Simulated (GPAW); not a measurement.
The C K edge of atom 5 in Nb2CS2 (P-3m1), with 6 Nb at 2.24 Å (octahedral, site symmetry -3m), was computed in 3 ways: excited-electron core hole (neutral cell), half core hole and no core hole. Program and functional: GPAW, LDA, Gaussian full width 0.9 eV up to 4 eV, rising linearly to 3.5 eV at 25 eV; cells of 5 and 15 atoms (the run without a hole in the smaller).

Each run is counted from its own lowest empty level or Fermi level and scaled to a mean of 1 over its first 20 eV.

```tsv
E (eV)	run 1	run 2	run 3
-2.0	0.00	0.00	0.00
-1.0	0.00	0.00	0.01
0.0	0.23	0.21	0.40
1.0	0.72	1.64	0.89
2.0	1.63	2.20	2.04
3.0	1.06	0.85	1.10
4.0	0.98	1.21	0.99
5.0	1.41	2.35	1.80
6.0	2.10	1.22	1.95
7.0	0.93	0.63	0.74
8.0	0.81	0.82	0.76
9.0	0.91	1.05	0.97
10.0	1.07	1.12	1.10
11.0	1.28	1.14	1.21
12.0	1.20	0.99	1.10
13.0	1.10	0.88	0.99
14.0	1.05	0.75	0.89
15.0	0.86	0.62	0.72
16.0	0.70	0.55	0.61
17.0	0.62	0.52	0.56
18.0	0.58	0.49	0.52
19.0	0.54	0.47	0.49
20.0	0.52	0.47	0.48
21.0	0.48	0.46	0.46
22.0	0.45	0.45	0.44
23.0	0.45	0.49	0.45
24.0	0.49	0.56	0.51
25.0	0.54	0.63	0.57
26.0	0.59	0.67	0.62
27.0	0.63	0.72	0.66
28.0	0.68	0.76	0.71
29.0	0.73	0.78	0.75
30.0	0.75	0.77	0.76
31.0	0.76	0.77	0.76
32.0	0.78	0.79	0.77
```

Q: Which run is which?

Run 1: no core hole (area from −2 to 6 eV 7.1, main maxima 2.2 eV (1.66), 5.8 eV (2.14) and 11.2 eV (1.29)). Run 2: excited-electron core hole (neutral cell) (area from −2 to 6 eV 9.3, main maxima 1.6 eV (2.50), 5.1 eV (2.39) and 10.6 eV (1.16)). Run 3: half core hole (area from −2 to 6 eV 8.4, main maxima 2.0 eV (2.04), 5.6 eV (2.27) and 11.0 eV (1.21)). With each curve scaled to its own mean, the area from −2 to 6 eV with the hole is 9.3 against 7.1, and the centre of weight from −1 to 20 eV moves by -1.0 eV: the hole pulls the absorber's empty states down.

Wall times in the study that this comes from, which may hold more runs than are used here (GPAW, LDA, Nb2CS2, cutoff 430 eV), all on 4 MPI ranks of AMD EPYC 9R45 (Zen 5), shared host:

| run | atoms | k-mesh | spectrum's k-mesh | empty bands | core hole | wall time |
| --- | --- | --- | --- | --- | --- | --- |
| SCF | 5 | 9×9×3 | – | – | – | 7.7 s |
| core-level spectrum | 5 | 12×12×4 | 9×9×3 | 60 | – | 23 s |
| core-level spectrum | 15 | 4×4×3 | 5×5×3 | 174 | XCH | 86 s |
| core-level spectrum | 15 | 4×4×3 | 5×5×3 | 174 | HCH | 86 s |

[Banner, clock and machine lines of the logs are left out without a mark of their own.]

[Logs are printed without paths, hosts, clocks, repeated set-up lines and the standing remarks that a program may print on its own settings, such as how far it seeks lower states.]

[Hosts, paths, dates, database ids (printed as entryN), source tags and the programs' standing remarks are cut or masked in the printed files.]

[Lists of maxima count a maximum above −3 eV only where it reaches 4 % of the highest in the window and stands out from its surroundings by 2 % of it (1.5 % where it reaches 55 %); shoulders and weaker maxima are passed over, and of the rest the first, up to two pre-edge ones and the few strongest are named.]
